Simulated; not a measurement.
# SnO2 (P4_2/mnm): Cl_O-B_Sn, q = −1

Aim: the structure, spin and electronic states of Cl_O-B_Sn in SnO2 (P4_2/mnm) with charge −1. The model is a cell of 72 host atoms with 1 O and 1 Sn taken out and 1 Cl and 1 B put in.

Program: an electronic-structure code. Level of theory: plane-wave PAW DFT, r2SCAN; relaxation and single points of a defect supercell at fixed charge in a uniform background. Results are calculated unless marked as measured.

## (1) The starting structure

The cell holds 72 atoms: 23 Sn, 47 O, 1 B and 1 Cl. Cell: a = 9.516 Å, b = 9.516 Å, c = 9.602 Å, α = 90.0°, β = 90.0°, γ = 90.0°. It derives from SnO2 (space group P4_2/mnm). Nearest the centre at fractional (0.326, 0.674, 0.500): B25 at 1.03 Å, Cl28 at 1.03 Å, O30 at 2.31 Å, O29 at 2.31 Å, O35 at 2.31 Å, O36 at 2.31 Å, Sn62 at 2.83 Å, Sn68 at 2.83 Å. The cell carries charge −1.

The host's dielectric constants go in as inputs: (4.60, 4.60, 4.91) for the electrons alone, (13.48, 13.48, 10.42) with the ions, from a response run on this crystal (DFPT, PBEsol) at that run's own cell.

The cell's shortest repeat is 9.5 Å.

Spin is on, and the cell's moment is fixed at 1 μB.

## (2) Relaxing the atoms, r2SCAN

Each atom starts 0.05 Å or so off its site in a random direction: a symmetric start keeps its symmetry, and would miss off-centre moves and Jahn–Teller distortions. Forces are taken at one point at (¼, ¼, ¼). The cell holds 1 electron more than the neutral one, with a uniform background that keeps it neutral on the whole. The electron count is odd, so at least one spin is unpaired; this run locks the moment at 1 μB.

Input file qm1_M1.relax/input.yaml:

```yaml
crystal:
  lattice:
    - [9.51550307, 0.0, 0.0]
    - [0.0, 9.51550307, 0.0]
    - [0.0, 0.0, 9.60204439]
  atoms:
    - { symbol: Sn, position: [0.25, 0.25, 0.16666667] }
    - { symbol: Sn, position: [0.0, 0.0, 0.0] }
    - { symbol: O, position: [0.09702862, 0.40297138, 0.16666667] }
    - { symbol: O, position: [0.40297138, 0.09702862, 0.16666667] }
    - { symbol: O, position: [0.15297138, 0.15297138, 0.0] }
    - { symbol: O, position: [0.34702862, 0.34702862, 0.0] }
    - { symbol: Sn, position: [0.25, 0.25, 0.5] }
    - { symbol: Sn, position: [0.0, 0.0, 0.33333333] }
    - { symbol: O, position: [0.09702862, 0.40297138, 0.5] }
    - { symbol: O, position: [0.40297138, 0.09702862, 0.5] }
    - { symbol: O, position: [0.15297138, 0.15297138, 0.33333333] }
    - { symbol: O, position: [0.34702862, 0.34702862, 0.33333333] }
    - { symbol: Sn, position: [0.25, 0.25, 0.83333333] }
    - { symbol: Sn, position: [0.0, 0.0, 0.66666667] }
    - { symbol: O, position: [0.09702862, 0.40297138, 0.83333333] }
    - { symbol: O, position: [0.40297138, 0.09702862, 0.83333333] }
    - { symbol: O, position: [0.15297138, 0.15297138, 0.66666667] }
    - { symbol: O, position: [0.34702862, 0.34702862, 0.66666667] }
    - { symbol: Sn, position: [0.25, 0.75, 0.16666667] }
    - { symbol: Sn, position: [0.0, 0.5, 0.0] }
    - { symbol: O, position: [0.09702862, 0.90297138, 0.16666667] }
    - { symbol: O, position: [0.40297138, 0.59702862, 0.16666667] }
    - { symbol: O, position: [0.15297138, 0.65297138, 0.0] }
    - { symbol: O, position: [0.34702862, 0.84702862, 0.0] }
    - { symbol: B, position: [0.25, 0.75, 0.5] }
    - { symbol: Sn, position: [0.0, 0.5, 0.33333333] }
    - { symbol: O, position: [0.09702862, 0.90297138, 0.5] }
    - { symbol: Cl, position: [0.40297138, 0.59702862, 0.5] }
    - { symbol: O, position: [0.15297138, 0.65297138, 0.33333333] }
    - { symbol: O, position: [0.34702862, 0.84702862, 0.33333333] }
    - { symbol: Sn, position: [0.25, 0.75, 0.83333333] }
    - { symbol: Sn, position: [0.0, 0.5, 0.66666667] }
    - { symbol: O, position: [0.09702862, 0.90297138, 0.83333333] }
    - { symbol: O, position: [0.40297138, 0.59702862, 0.83333333] }
    - { symbol: O, position: [0.15297138, 0.65297138, 0.66666667] }
    - { symbol: O, position: [0.34702862, 0.84702862, 0.66666667] }
    - { symbol: Sn, position: [0.75, 0.25, 0.16666667] }
    - { symbol: Sn, position: [0.5, 0.0, 0.0] }
    - { symbol: O, position: [0.59702862, 0.40297138, 0.16666667] }
    - { symbol: O, position: [0.90297138, 0.09702862, 0.16666667] }
    - { symbol: O, position: [0.65297138, 0.15297138, 0.0] }
    - { symbol: O, position: [0.84702862, 0.34702862, 0.0] }
    - { symbol: Sn, position: [0.75, 0.25, 0.5] }
    - { symbol: Sn, position: [0.5, 0.0, 0.33333333] }
    - { symbol: O, position: [0.59702862, 0.40297138, 0.5] }
    - { symbol: O, position: [0.90297138, 0.09702862, 0.5] }
    - { symbol: O, position: [0.65297138, 0.15297138, 0.33333333] }
    - { symbol: O, position: [0.84702862, 0.34702862, 0.33333333] }
    - { symbol: Sn, position: [0.75, 0.25, 0.83333333] }
    - { symbol: Sn, position: [0.5, 0.0, 0.66666667] }
    - { symbol: O, position: [0.59702862, 0.40297138, 0.83333333] }
    - { symbol: O, position: [0.90297138, 0.09702862, 0.83333333] }
    - { symbol: O, position: [0.65297138, 0.15297138, 0.66666667] }
    - { symbol: O, position: [0.84702862, 0.34702862, 0.66666667] }
    - { symbol: Sn, position: [0.75, 0.75, 0.16666667] }
    - { symbol: Sn, position: [0.5, 0.5, 0.0] }
    - { symbol: O, position: [0.59702862, 0.90297138, 0.16666667] }
    - { symbol: O, position: [0.90297138, 0.59702862, 0.16666667] }
    - { symbol: O, position: [0.65297138, 0.65297138, 0.0] }
    - { symbol: O, position: [0.84702862, 0.84702862, 0.0] }
    - { symbol: Sn, position: [0.75, 0.75, 0.5] }
    - { symbol: Sn, position: [0.5, 0.5, 0.33333333] }
    - { symbol: O, position: [0.59702862, 0.90297138, 0.5] }
    - { symbol: O, position: [0.90297138, 0.59702862, 0.5] }
    - { symbol: O, position: [0.65297138, 0.65297138, 0.33333333] }
    - { symbol: O, position: [0.84702862, 0.84702862, 0.33333333] }
    - { symbol: Sn, position: [0.75, 0.75, 0.83333333] }
    - { symbol: Sn, position: [0.5, 0.5, 0.66666667] }
    - { symbol: O, position: [0.59702862, 0.90297138, 0.83333333] }
    - { symbol: O, position: [0.90297138, 0.59702862, 0.83333333] }
    - { symbol: O, position: [0.65297138, 0.65297138, 0.66666667] }
    - { symbol: O, position: [0.84702862, 0.84702862, 0.66666667] }
  host:
    repeats: [2, 2, 3]
    atoms:
      - { symbol: Sn, position: [0.5, 0.5, 0.5] }
      - { symbol: Sn, position: [0.0, 0.0, 0.0] }
      - { symbol: O, position: [0.19405723, 0.80594277, 0.5] }
      - { symbol: O, position: [0.80594277, 0.19405723, 0.5] }
      - { symbol: O, position: [0.30594277, 0.30594277, 0.0] }
      - { symbol: O, position: [0.69405723, 0.69405723, 0.0] }
total_charge: -1
basis:
  ecutwfc: 500
  xc_grid: 2
hamiltonian:
  xc: r2scan
  pseudopotentials: { kind: paw, paw: { folder: soft_1 } }
kpoints:
  mp_grid: { grid: [1, 1, 1], shift: [0.25, 0.25, 0.25] }
magnetization:
  spin_polarized: true
  initial_magnetization: 1
  spin_locking: { lock_magnetization: hard }
scf:
  occupations: { method: fixed }
  max_iter: 80
output:
  forces: true
  charged_corrections:
    epsilon: [4.6, 4.6, 4.91]
    static_epsilon: [13.48, 13.48, 10.42]
    defect_position: [0.326486, 0.673514, 0.5]
relax:
  f_tol: 0.02
  max_steps: 80
  random_displacement: { amplitude: 0.05, seed: 9149 }
checkpoint:
  write: "../qm1_M1.relax.run"
  compress: false
  write_wavefunctions: true
  write_every: 100000
```

Launch:

```console
$ dft run input.yaml --threads 4 --pin off --max-ram 15073MiB --backend cpu --events-out ev --progress --plain --runs-dir out
```

Numbers of over 12 decimals in the logs are rounded to 6 here.

The program printed:

```text
[... repeated set-up lines and file paths are left out, and long positions are rounded to six places ...]
Warning: This run holds its total moment fixed (magnetization.spin_locking.lock_magnetization: hard) and mixes its density by anderson or broyden (scf.mixing.algorithm, typed or taken by auto). [...]
Engine: dft, aarch64-unknown-linux-gnu
Pseudopotentials: kind: paw
Pseudopotential: Sn, paw, valence charge 14, recommended cutoff 500 eV (meta_gga), soft_1/Sn.paw
Pseudopotential: O, paw, valence charge 6, recommended cutoff 500 eV (meta_gga), soft_1/O.paw
Pseudopotential: B, paw, valence charge 3, recommended cutoff 500 eV (meta_gga), soft_1/B.paw
Pseudopotential: Cl, paw, valence charge 7, recommended cutoff 500 eV (meta_gga), soft_1/Cl.paw
Functional definition: r2SCAN
  parameter k0 = 0.174
  parameter k1 = 0.065
  parameter a1 = 4.9479
  exchange = r2scan_x(k0 = k0, k1 = k1, a1 = a1)
  correlation = r2scan_c
Crystal: 72 atoms, lattice volume = 869.415 Å³
Basis set: ecut = 500 eV, 22119 PW (Γ), exchange–correlation on 144×144×144 points (8 copies of the dense FFT grid, shifted against one another)
Bands: 380, of which v1, the nominal top of the filled ones, is band 308 counted from 1 (307 counted from 0)
Symmetry: 1 space group operations
k-points: 1
Non-local potential: Sn, projectors of the file, l = 0: 2, l = 1: 2, l = 2: 2, l = 3: 1
Non-local potential: O, projectors of the file, l = 0: 2, l = 1: 2, l = 2: 1
Non-local potential: B, projectors of the file, l = 0: 2, l = 1: 2, l = 2: 1
Non-local potential: Cl, projectors of the file, l = 0: 2, l = 1: 2, l = 2: 1
PAW form: soft (Blöchl's): semilocal exchange-correlation on the pseudo side does not see the compensation charge
PAW frozen core: Sn, regenerated for the run's functional (the file was generated under x = pbe(κ = 0.804, μ = 0.219515), c = pbe(β = 0.066725))
PAW frozen core: O, regenerated for the run's functional (the file was generated under x = pbe(κ = 0.804, μ = 0.219515), c = pbe(β = 0.066725))
PAW frozen core: B, regenerated for the run's functional (the file was generated under x = pbe(κ = 0.804, μ = 0.219515), c = pbe(β = 0.066725))
PAW frozen core: Cl, regenerated for the run's functional (the file was generated under x = pbe(κ = 0.804, μ = 0.219515), c = pbe(β = 0.066725))
PAW one-centre angular grid: Sn, 590 points (default); XC on 160 Gauss nodes
PAW one-centre angular grid: O, 302 points (default); XC on 160 Gauss nodes
PAW one-centre angular grid: B, 302 points (default); XC on 223 of its mesh's 2233 points in the sphere
PAW one-centre angular grid: Cl, 302 points (default); XC on 160 Gauss nodes
Initial density: superposition of atomic densities (chi_scale 0.1, normalization cell, long waves kept (reshape's long-wave potential 0.22 eV rms))
Starting moments: Σ|m| = 1 μB on 72 of 72 sites
Initial wavefunctions: pseudopotential atomic-orbital guess
Functional: x = r2scan, c = r2scan; τ floored in thin density (d = 2e-4 eV/Å³)
SCF iter   1: F=—  HF=-166845.012229 eV  |F-HF|=—  |Δ(HF+E_count)|=         —  Δρ=4.11e-2 (↑4.01e-2 ↓4.11e-2)  dr2=5.10e1  dr2_τ=1.53e0  dr2_m=4.98e-3  M=1.000 μB ∫|m|=1.014 μB  β_m=1.20  ethr=3.10e-3  ⟨swp⟩=4.0  Hψ=2437  notcnv=0  defer=138
preconditioner: auto → Resta (q_TF=auto, 2.575 Å⁻¹)  ε∞=3.2  [insulator: Δε(μ)=1.424 eV  Ē_g=20.904 eV  n_scr=250 (ndim 8)  ℏωp=31.2 eV  f_vac=0.000  ε∞_Penn≈3.2]
spin=Collinear: Resta preconditioning applied to the charge; magnetization (m = ρ↑ − ρ↓) channel mixes plain (no charge-response kernel on spin).
SCF iter   2: F=—  HF=-166841.009045 eV  |F-HF|=—  |Δ(HF+E_count)|=    4.00e0  Δρ=2.63e-2 (↑2.63e-2 ↓2.63e-2)  dr2=1.83e1  dr2_τ=1.28e-1  dr2_m=8.46e-4  M=1.000 μB ∫|m|=1.060 μB  β_m=1.20  ethr=3.10e-3  ⟨swp⟩=3.0  Hψ=1218  notcnv=0  defer=136  κ⁻¹=1.0e0(r=1)
SCF iter   3: F=—  HF=-166841.231566 eV  |F-HF|=—  |Δ(HF+E_count)|=   2.23e-1  Δρ=1.37e-2 (↑1.37e-2 ↓1.36e-2)  dr2=3.27e0  dr2_τ=4.71e-2  dr2_m=1.11e-2  M=1.000 μB ∫|m|=1.109 μB  β_m=1.20  ethr=2.97e-3  ⟨swp⟩=4.0  Hψ=925  notcnv=0  defer=141  κ⁻¹=8.1e-2(r=2)
SCF iter   4: F=—  HF=-166841.561118 eV  |F-HF|=—  |Δ(HF+E_count)|=   3.30e-1  Δρ=8.09e-3 (↑8.09e-3 ↓7.73e-3)  dr2=1.21e0  dr2_τ=1.99e-2  dr2_m=2.80e-3  M=1.000 μB ∫|m|=1.123 μB  β_m=1.20  ethr=5.31e-4  ⟨swp⟩=3.0  Hψ=1116  notcnv=0  defer=141  κ⁻¹=1.3e-2(r=3)
SCF iter   5: F=—  HF=-166841.660173 eV  |F-HF|=—  |Δ(HF+E_count)|=   9.91e-2  Δρ=2.50e-3 (↑2.50e-3 ↓1.74e-3)  dr2=9.97e-2  dr2_τ=1.91e-3  dr2_m=1.84e-2  M=1.000 μB ∫|m|=1.152 μB  β_m=1.20  ethr=1.96e-4  ⟨swp⟩=3.0  Hψ=925  notcnv=0  defer=141  κ⁻¹=2.3e-3(r=4)
SCF iter   6: F=—  HF=-166841.713372 eV  |F-HF|=—  |Δ(HF+E_count)|=   5.32e-2  Δρ=1.42e-3 (↑1.42e-3 ↓1.13e-3)  dr2=4.41e-2  dr2_τ=6.65e-4  dr2_m=3.00e-3  M=1.000 μB ∫|m|=1.132 μB  β_m=1.20  ethr=1.62e-5  ⟨swp⟩=3.5  Hψ=1311  notcnv=0  defer=141  κ⁻¹=4.5e-4(r=5)
SCF iter   7: F=—  HF=-166841.726337 eV  |F-HF|=—  |Δ(HF+E_count)|=   1.30e-2  Δρ=7.13e-4 (↑7.13e-4 ↓6.09e-4)  dr2=9.76e-3  dr2_τ=1.89e-4  dr2_m=2.59e-4  M=1.000 μB ∫|m|=1.116 μB  β_m=1.20  ethr=7.16e-6  ⟨swp⟩=4.0  Hψ=1263  notcnv=0  defer=141  κ⁻¹=1.2e-4(r=6)
SCF iter   8: F=—  HF=-166841.731493 eV  |F-HF|=—  |Δ(HF+E_count)|=   5.16e-3  Δρ=3.27e-4 (↑3.27e-4 ↓3.07e-4)  dr2=1.99e-3  dr2_τ=4.10e-5  dr2_m=1.42e-4  M=1.000 μB ∫|m|=1.112 μB  β_m=1.20  ethr=1.59e-6  ⟨swp⟩=3.0  Hψ=1603  notcnv=0  defer=141  κ⁻¹=3.1e-5(r=7)
SCF iter   9: F=—  HF=-166841.732533 eV  |F-HF|=—  |Δ(HF+E_count)|=   1.04e-3  Δρ=1.49e-4 (↑1.49e-4 ↓1.22e-4)  dr2=4.81e-4  dr2_τ=7.51e-6  dr2_m=2.73e-5  M=1.000 μB ∫|m|=1.114 μB  β_m=1.20  ethr=3.23e-7  ⟨swp⟩=3.0  Hψ=1063  notcnv=0  defer=141  κ⁻¹=6.6e-6(r=8)
SCF iter  10: F=—  HF=-166841.732670 eV  |F-HF|=—  |Δ(HF+E_count)|=   1.37e-4  Δρ=5.03e-5 (↑4.96e-5 ↓5.03e-5)  dr2=5.50e-5  dr2_τ=9.64e-7  dr2_m=1.02e-6  M=1.000 μB ∫|m|=1.115 μB  β_m=1.20  ethr=7.82e-8  ⟨swp⟩=3.0  Hψ=1311  notcnv=0  defer=141  κ⁻¹=3.5e-6(r=8)
SCF iter  11: F=—  HF=-166841.732682 eV  |F-HF|=—  |Δ(HF+E_count)|=   1.25e-5  Δρ=1.80e-5 (↑1.80e-5 ↓1.76e-5)  dr2=8.22e-6  dr2_τ=1.30e-7  dr2_m=2.65e-7  M=1.000 μB ∫|m|=1.115 μB  β_m=1.20  ethr=1.63e-9  ⟨swp⟩=3.0  Hψ=2451  notcnv=0  κ⁻¹=2.6e-6(r=8)
SCF iter  12: F=-166841.732686 eV  HF=-166841.732686 eV  |F-HF|=3.16e-7  |Δ(HF+E_count)|=   3.96e-6  Δρ=8.28e-6 (↑8.28e-6 ↓7.33e-6)  dr2=1.36e-6  dr2_τ=3.31e-8  dr2_m=3.05e-8  M=1.000 μB ∫|m|=1.115 μB  ethr=1.34e-9  ⟨swp⟩=4.0  Hψ=2049  notcnv=0
SCF 1 converged in 12 iterations: F = -166841.732686 eV  dr2 = 1.36e-6
[...]
SCF iter   3: F=—  HF=-166851.958200 eV  |F-HF|=—  |Δ(HF+E_count)|=   4.87e-5  Δρ=2.21e-4 (↑2.21e-4 ↓2.21e-4)  dr2=7.19e-4  dr2_τ=1.72e-5  dr2_m=1.40e-8  M=1.000 μB ∫|m|=1.079 μB  β_m=1.20  ethr=3.32e-7  ⟨swp⟩=2.0  Hψ=631  notcnv=0  defer=137  κ⁻¹=1.7e-2(r=2)
SCF iter   4: F=—  HF=-166851.958378 eV  |F-HF|=—  |Δ(HF+E_count)|=   1.78e-4  Δρ=4.74e-5 (↑4.70e-5 ↓4.74e-5)  dr2=6.68e-5  dr2_τ=6.13e-7  dr2_m=3.77e-9  M=1.000 μB ∫|m|=1.079 μB  β_m=1.20  ethr=1.17e-7  ⟨swp⟩=2.0  Hψ=1238  notcnv=0  defer=137  κ⁻¹=4.7e-4(r=3)
SCF iter   5: F=—  HF=-166851.959475 eV  |F-HF|=—  |Δ(HF+E_count)|=   1.10e-3  Δρ=2.69e-5 (↑2.69e-5 ↓2.66e-5)  dr2=1.70e-5  dr2_τ=2.35e-7  dr2_m=2.73e-9  M=1.000 μB ∫|m|=1.079 μB  β_m=1.20  ethr=1.09e-8  ⟨swp⟩=2.0  Hψ=918  notcnv=0  defer=137  κ⁻¹=2.1e-4(r=4)
SCF iter   6: F=—  HF=-166851.959478 eV  |F-HF|=—  |Δ(HF+E_count)|=   3.43e-6  Δρ=1.10e-5 (↑1.09e-5 ↓1.10e-5)  dr2=2.06e-6  dr2_τ=5.97e-8  dr2_m=2.19e-9  M=1.000 μB ∫|m|=1.079 μB  β_m=1.20  ethr=2.76e-9  ⟨swp⟩=2.0  Hψ=1238  notcnv=0  defer=137  κ⁻¹=5.2e-5(r=5)
SCF iter   7: F=—  HF=-166851.959480 eV  |F-HF|=—  |Δ(HF+E_count)|=   1.73e-6  Δρ=5.65e-6 (↑5.62e-6 ↓5.65e-6)  dr2=4.43e-7  dr2_τ=1.29e-8  dr2_m=3.56e-10  M=1.000 μB ∫|m|=1.079 μB  β_m=1.20  ethr=3.35e-10  ⟨swp⟩=2.0  Hψ=1238  notcnv=0  defer=137  κ⁻¹=3.7e-6(r=6)
SCF iter   8: F=—  HF=-166851.959481 eV  |F-HF|=—  |Δ(HF+E_count)|=   6.37e-7  Δρ=2.54e-6 (↑2.54e-6 ↓2.49e-6)  dr2=9.99e-8  dr2_τ=2.07e-9  dr2_m=7.51e-10  M=1.000 μB ∫|m|=1.079 μB  β_m=1.20  ethr=1.63e-11  ⟨swp⟩=4.0  Hψ=2277  notcnv=0  κ⁻¹=1.5e-6(r=7)
SCF iter   9: F=-166851.959481 eV  HF=-166851.959481 eV  |F-HF|=2.21e-9  |Δ(HF+E_count)|=   9.90e-8  Δρ=5.72e-7 (↑5.62e-7 ↓5.72e-7)  dr2=8.40e-9  dr2_τ=1.38e-10  dr2_m=1.23e-10  M=1.000 μB ∫|m|=1.079 μB  ethr=1.62e-11  ⟨swp⟩=4.0  Hψ=2166  notcnv=0
SCF 14 converged in 9 iterations: F = -166851.959481 eV  dr2 = 8.40e-9
relax step  14: F+E_penalty+E_count = -166851.95948093 eV  Δ(F+E_penalty+E_count) = -1.547e-3 eV  max|allowed force component| = 1.492e-2 eV/Å  Δτ_max = 0.0243 Å  (9 SCF iters, accepted)
NSCF: frozen V_eff on 1 k-points
the band table was solved once a step of the walk had ended and its energy, with any forces and stress, was formed, with the checks that follow a solve (3280 applications of the Hamiltonian). They found nothing against the state; [...]
iter 1 solved again at ethr=1.34e-12 eV; its pass at ethr=3.10e-3 eV (dr2=8.24e-9 eV) is discarded
SCF iter   1: F=—  HF=-166851.959481 eV  |F-HF|=—  |Δ(HF+E_count)|=         —  Δρ=5.72e-7 (↑5.61e-7 ↓5.72e-7)  dr2=8.41e-9  dr2_τ=1.37e-10  dr2_m=1.23e-10  M=1.000 μB ∫|m|=1.079 μB  β_m=1.20  ethr=1.34e-12  ⟨swp⟩=2.0  Hψ=2709  notcnv=0
SCF iter   2: F=-166851.959481 eV  HF=-166851.959481 eV  |F-HF|=2.62e-9  |Δ(HF+E_count)|=   1.60e-9  Δρ=3.86e-7 (↑3.86e-7 ↓3.85e-7)  dr2=4.09e-9  dr2_τ=6.42e-11  dr2_m=4.17e-12  M=1.000 μB ∫|m|=1.079 μB  ethr=1.34e-12  ⟨swp⟩=2.0  Hψ=1383  notcnv=0
SCF 15 converged in 2 iterations: F = -166851.959481 eV  dr2 = 4.09e-9
NSCF: frozen V_eff on 1 k-points
the band table was solved once a step of the walk had ended and its energy, with any forces and stress, was formed, with the checks that follow a solve (2393 applications of the Hamiltonian). They found nothing against the state; [...]
SCF converged after 2 iterations
Stability not checked: this state was not tested for a lower state beside it, because the mixer in use, unlike msr1, does not test its closes by its own steps (another_mixer; see scf.mixing.algorithm and scf.lower_state_search)
Magnetization: 1.0000 μB (308.0000 up, 307.0000 down)
Absolute magnetization: 1.0615 μB (∫|ρ↑−ρ↓|, with the PAW one-centre terms)
Spin contamination: 0.0002 ħ² per cell (⟨S²⟩ above its minimum at these occupations)
Per-site moments (μB) at R_I (Å): [(0.00728373, 0.842352), (0.00747991, 0.846203), (0.0047028, 0.842352), [... 69 left out ...]
Free energy (F): -166851.959481 eV
Harris-Foulkes:  -166851.959481 eV  (|F-HF|=2.62e-9)
Internal energy: -166851.959481 eV  (E = F + TS)
E sigma→0 (E₀):  -166851.959481 eV
Fermi energy:    11.550935 (↑ 11.550935, ↓ 9.054665) eV
--- Per-component energies (eV) ---
  E_band       = -1929.467934
  E_kinetic    = 12140.784638
  E_local      = -38059.536597  (includes V_loc(G=0)·N_el)
  E_nonlocal   = 5821.274071
  E_hartree    = 17307.023721
  E_xc         = -6119.027303
  E_vxc        = -6914.924128  (∫ρ·V_xc dr)
  E_paw        = -109700.904964  (= ΣΔE_a)
  E_vpaw       = -9963.141627  (= ΣTr[D̂ρ^β])
  E_aug_tail   = 0.014756  (compensation charges beyond the density's cutoff)
  E_vtau       = 432.014761  (kinetic-family band-sum trace: ∫τ·v_τ [+ j·A + Jᵃ·Aᵃ] dr)
  E_ewald      = -48256.844108
  E_core_change = 15.256306  (= ΣΔE_core)
  E_smearing   = -0.000000  (= −TS)
  E_closure    = 0.000000  (closes the sum)
  E_deformation_potential = -17.445057  (in the stress; not in F)
  Σ components = -166851.959481   (vs F -166851.959481, Δ=0.00e0)
--- Forces (eV/Å), atoms counted from 1 ---
  atom   1  Sn    -0.00495301     0.00238853     0.00171151
  atom   2  Sn    -0.00050627    -0.00692075     0.00109838
  [... 22 atoms left out ...]
  atom  25  B     -0.01491843     0.00052214    -0.00548055
  [... 1 atom left out ...]
  atom  27  O      0.01242209     0.01120488    -0.00144958
  atom  28  Cl     0.00078660    -0.00706352    -0.00025619
  atom  29  O      0.00423944     0.00137487     0.00279358
  atom  30  O     -0.00123166     0.00119057    -0.00498750
  [... 3 atoms left out ...]
  atom  34  O      0.00493834    -0.00203173     0.00191178
  atom  35  O      0.00809658     0.00308718    -0.00075293
  atom  36  O     -0.00547608    -0.00663286     0.00730019
  [... 25 atoms left out ...]
  atom  62  Sn    -0.00558721     0.01013398    -0.00863523
  [... 5 atoms left out ...]
  atom  68  Sn    -0.00627446     0.01107568     0.00655375
  [... 4 atoms left out ...]
  max |Σ_I F_I| component: 5.70e-4 eV/Å
--- Charged-cell corrections in eV (Makov–Payne, q = -1.000 e, ε = [13.480, 13.480, 10.420]) ---
  F (periodic)     = -166851.959481  (uncorrected; the corrections below are reported, never added to it)
  E_corr1          = +0.171879  (monopole, q²α_M/2ε̄L, of the cell on which ε is isotropic)
  F Makov-Payne    = -166851.787601  (F + E_corr1; no measured alignment; for a localised charge, not one spread in a band: unchecked)
  no potential alignment in this run, which stands beside a crystal: run the host's input off dft write-host-input, and read the two finished runs by dft place-levels (neither reads a slab, a wire or a sheet, whose cell leaves a vacuum)
--- Band table (eV) ---
  k-point 0 ↑: bands = ["-13.0359", "-12.9655", "-12.8900", "-12.8833", [... 372 left out ...] "20.5900", "20.6146", "20.6586", "20.7534"]
  k-point 0 ↓: bands = ["-13.0253", "-12.9536", "-12.8788", "-12.8723", [... 372 left out ...] "20.6275", "20.6526", "20.6962", "20.7917"]
--- Relaxed structure (14 steps of the walk, 12 accepted, 0 SCFs on fresh bases) ---
  F+E_penalty+E_count = -166851.95948093 eV   max|allowed force component| = 1.492e-2 eV/Å
  atoms:
    - { symbol: Sn, position: [0.249449, 0.247171, 0.166415] }
    - { symbol: Sn, position: [0.001353, -0.002401, 0.000303] }
    [... 22 atoms left out ...]
    - { symbol: B, position: [0.260331, 0.877311, 0.500560] }
    [... 1 atom left out ...]
    - { symbol: O, position: [0.116746, 0.905907, 0.500435] }
    - { symbol: Cl, position: [0.367889, 0.606812, 0.500175] }
    - { symbol: O, position: [0.140038, 0.653966, 0.323240] }
    - { symbol: O, position: [0.326990, 0.870356, 0.370376] }
    [... 3 atoms left out ...]
    - { symbol: O, position: [0.407043, 0.599327, 0.829628] }
    - { symbol: O, position: [0.139947, 0.654073, 0.676945] }
    - { symbol: O, position: [0.327031, 0.869981, 0.630904] }
    [... 25 atoms left out ...]
    - { symbol: Sn, position: [0.510383, 0.489014, 0.326955] }
    [... 5 atoms left out ...]
    - { symbol: Sn, position: [0.510287, 0.489043, 0.673406] }
    [... 4 atoms left out ...]
```

It took 14 min on 4 threads of Arm Neoverse V2, shared host; peak memory 4.5 GiB.

(Continued in part 2 of 2.)

[Logs are printed without paths, hosts, clocks, repeated set-up lines and the standing remarks that a program may print on its own settings, such as how far it seeks lower states.]

[Hosts, paths, dates, database ids (printed as entryN), source tags and the programs' standing remarks are cut or masked in the printed files.]

[A defect's name tells the site on which it was built; relaxed atoms can leave that site.]

[For some hosts the program warned that the k-mesh of the response run may be too coarse for force constants and the static dielectric constant; such warnings are not shown here.]
